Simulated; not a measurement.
# Angle-resolved view of the (001) face of In (6-atom slab), part 2 of 2

Wanted: the bands by layer, the work function or ionisation potential, and valence spectra of the (001) face of In (6-atom slab). Spin–orbit coupling is left out of the bands unless a step names it.

DFT, PBEsol, plane-wave PAW, default files, scalar-relativistic.

So far, work function, upper face (eV): step 3 (relaxation) 3.95.

**4. Bands by layer (continued)**

Maxima picked by a test of local sharpness, so broad peaks and shoulders can be missing; peaks within 0.45 eV of a curve's cut are left out. Valence peaks, by row:

| photon energy (eV) | binding energy (eV) | height (% of the maximum within 13 eV) | main shell | its share (%) |
| --- | --- | --- | --- | --- |
| 21.2 | 6.45 | 39.59 | In 5p | 99.56 |
| 21.2 | 5.3 | 47.28 | In 5p | 99.5 |
| 21.2 | 4.05 | 43.24 | In 5p | 99.25 |
| 21.2 | 2.65 | 54.16 | In 5p | 99.52 |
| 21.2 | 0.9 | 100 | In 5p | 99.85 |
| 40.8 | 14.45 | 28792 | In 4d | 99.99 |
| 40.8 | 6.45 | 33.74 | In 5p | 35.94 |
| 40.8 | 5.3 | 42.68 | In 5s | 38.75 |
| 40.8 | 4 | 48.75 | In 5s | 47.04 |
| 40.8 | 2.85 | 45.22 | In 5s | 45.05 |
| 40.8 | 0.9 | 50.94 | In 5p | 63.11 |
| 1487 | 14.45 | 16883 | In 4d | 99.95 |
| 1487 | 6.45 | 62.76 | In 5s | 60.34 |
| 1487 | 5.3 | 81.47 | In 5s | 63.29 |
| 1487 | 4 | 100 | In 5s | 71.59 |
| 1487 | 2.9 | 96.15 | In 5s | 69.69 |
| 1487 | 0.75 | 86 | In 5p | 54.96 |
| 2150 | 14.45 | 11807 | In 4d | 99.93 |
| 2150 | 6.45 | 61.99 | In 5s | 63.65 |
| 2150 | 5.3 | 80.75 | In 5s | 66.52 |
| 2150 | 4 | 100 | In 5s | 74.57 |
| 2150 | 2.9 | 96.65 | In 5s | 72.27 |
| 2150 | 0.75 | 84.3 | In 5p | 54.23 |
| 5415 | 14.45 | 3458 | In 4d | 99.79 |
| 5415 | 6.45 | 59.12 | In 5s | 74.72 |
| 5415 | 5.3 | 78 | In 5s | 77.06 |
| 5415 | 3.95 | 100 | In 5s | 83.55 |
| 5415 | 2.9 | 96.56 | In 5s | 81.03 |
| 5415 | 1.5 | 71.35 | In 5s | 57.74 |
| 5415 | 0.7 | 74.39 | In 5s | 53.28 |

The planar mean, electrostatic potential oscillates, so the rows of the table below give means over windows of 2.36 Å about each position, cut where the curve ends. Its maxima inside the range that stand out by 2 % of the span (Å: eV): 9.5: -0.534, 11.8: -0.449, 14.2: 0.373, 16.5: -0.449, 18.9: -0.534. Its minima: 8.3: -10.3, 10.6: -10.3, 13.0: -10.3, 15.4: -10.3, 17.7: -10.3, 20.1: -10.3.

From the Fermi level. The planar mean, electrostatic potential by z; means over each step:

z (Å), planar mean, electrostatic potential (eV) and a bar from the least value:
```
     1.18        3.9 ##############################
     3.54        3.9 ##############################
     5.90        3.6 #############################
     8.26       -5.2 #
    10.62       -5.5 
    12.98       -5.4 
    15.34       -5.4 
    17.70       -5.5 
    20.06       -5.2 #
    22.42        3.6 #############################
    24.78        3.9 ##############################
    27.14        3.9 ##############################
```

The spectra weight each projected shell by its atomic cross section (Dirac–Hartree–Slater) and angular factor, for linear light with the analyser at 10° from the polarisation. Broadening, on top of any smearing of the DOS itself: a Gaussian of 0.6 eV and a Lorentzian of 0.05 eV plus 0 times the binding energy (full widths), Fermi edge at 300 K. Each atom is damped by exp[−depth/(λ cos θ)], θ = 0° from the normal, λ from the universal curve. Curves are cut 10 eV under the photon energy, above any shell that the free atom's threshold puts out of reach, or at the lower edge of the window: 11.2 eV at 21.2 eV, 16.8 eV at 40.8 eV, 16.8 eV at 1486.7 eV, 16.8 eV at 2150 eV and 16.8 eV at 5414.7 eV. Dipole terms alone, which is rough above 3 keV; no background, satellites or final-state effects.

Share of each shell in the spectrum's area (%), by photon energy:

| shell | 21.2 eV | 40.8 eV | 1486.7 eV | 2150 eV | 5414.7 eV |
| --- | --- | --- | --- | --- | --- |
| In 5s | 0.4 | 0.5 | 2.6 | 3.9 | 13.0 |
| In 5p | 99.6 | 0.6 | 1.4 | 2.0 | 4.4 |
| In 4d | 0.0 | 98.9 | 95.9 | 94.2 | 82.6 |

Regions along c: top from 16.6 to 24.1 Å, middle from 11.8 to 16.6 Å.

States with weight above 0.08 nearest the zero at M of the zone, within the window kept, -8.0 to 2.2 eV (levels that the program groups as degenerate share a row):

| E (eV) | weight, total | weight, top | weight, middle |
| --- | --- | --- | --- |
| -2.08 | 2.00 | 0.50 | 1.00 |
| -1.76 | 2.00 | 0.51 | 0.98 |
| -1.58 | 2.00 | 0.84 | 0.31 |
| -1.56 | 2.00 | 0.70 | 0.59 |
| -1.21 | 2.00 | 0.79 | 0.42 |
| -0.50 | 2.00 | 0.62 | 0.75 |
| 0.62 | 2.00 | 0.63 | 0.74 |
| 1.89 | 2.00 | 0.51 | 0.97 |
| 2.12 | 2.00 | 0.83 | 0.34 |

States with weight above 0.08 nearest the zero at Γ of the zone, within the window kept, -8.0 to 2.2 eV (levels that the program groups as degenerate share a row):

| E (eV) | weight, total | weight, top | weight, middle |
| --- | --- | --- | --- |
| -7.18 | 1.00 | 0.32 | 0.36 |
| -5.51 | 1.00 | 0.37 | 0.27 |
| -3.76 | 1.00 | 0.35 | 0.29 |
| -1.89 | 1.00 | 0.36 | 0.28 |
| 0.29 | 1.00 | 0.37 | 0.25 |

States with weight above 0.08 nearest the zero at X of the zone, within the window kept, -8.0 to 2.2 eV (levels that the program groups as degenerate share a row):

| E (eV) | weight, total | weight, top | weight, middle |
| --- | --- | --- | --- |
| -5.77 | 2.00 | 0.49 | 1.01 |
| -5.34 | 2.00 | 0.85 | 0.30 |
| -4.45 | 2.00 | 0.63 | 0.73 |
| -2.98 | 2.00 | 0.61 | 0.78 |
| -1.49 | 2.00 | 0.77 | 0.45 |
| 0.21 | 2.00 | 0.67 | 0.65 |

The largest force component on a free atom is 0.051 eV/Å, a little over the usual target of 0.03 eV/Å. At the Fermi level the DOS is 2.47 states/eV a cell, and on the broadened curves In 5p holds 72 % of the total there.

**5. Results**

- work function: 3.94 eV

What this shows: The Fermi level of the (001) face of In (6-atom slab) lies 3.94 eV below the vacuum. No level with weight over 0.3 between −3.0 and 2.3 eV at the labelled points has over 36 % of its weight in the top region and under 6 % in the middle, the test used here for a surface state; levels near these limits can still be surface states of a thicker slab. At 21.2 eV the valence spectrum has its highest listed peaks within 10.8 eV at 0.9 eV (In 5p), 2.6 eV (In 5p), 4.0 eV (In 5p), 5.3 eV (In 5p) and 6.5 eV (In 5p). At 1486.7 eV the valence spectrum has its highest listed peaks within 13 eV at 0.8 eV (In 5p), 2.9 eV (In 5s), 4.0 eV (In 5s), 5.3 eV (In 5s) and 6.5 eV (In 5s), and the deeper In 4d line at 14.4 eV is higher still (without the spin–orbit splitting that a measurement shows). The shell named is the one with most of the intensity, cross sections included, not always the one with most states there. In the main run, from 1486.7 eV towards hard X-rays the In 5s share grows by 10 points, as its cross section falls more slowly with photon energy than those of the shells it gains on. Semilocal functionals put filled localised shells such as In 4d too near the top of the filled states. Small or evenly spaced maxima in the DOS and spectra can be ripples of the k-mesh or the slab's few quantum-well levels. Spin–orbit coupling is left out, which matters for the heavy atoms here. The slab's own atoms span 11.7 Å, so bulk bands appear as a few quantum-well levels, and states of the two faces can mix.

Wall times of the underlying runs (PBEsol, In, cutoff 420 eV), all on 4 threads of Intel Xeon Platinum 8488C (Sapphire Rapids), shared host:

| run | atoms | k-mesh | wall time |
| --- | --- | --- | --- |
| SCF | 1 | 10×10×10 | 1.5 s |
| relaxation of atoms | 6 | 10×10×1 | 12 s |
| SCF, states at listed k-points, fields at the nuclei and DOS | 6 | 12×12×1 | 12 s |

[Logs are printed without paths, hosts, clocks, repeated set-up lines and the standing remarks that a program may print on its own settings, such as how far it seeks lower states.]

[Hosts, paths, dates, database ids (printed as entryN), source tags and the programs' standing remarks are cut or masked in the printed files.]

[Maps of the electrostatic potential energy from the program leave out the sawtooth potential of an applied field or a dipole correction, so their vacuum need not be flat; work functions include it.]
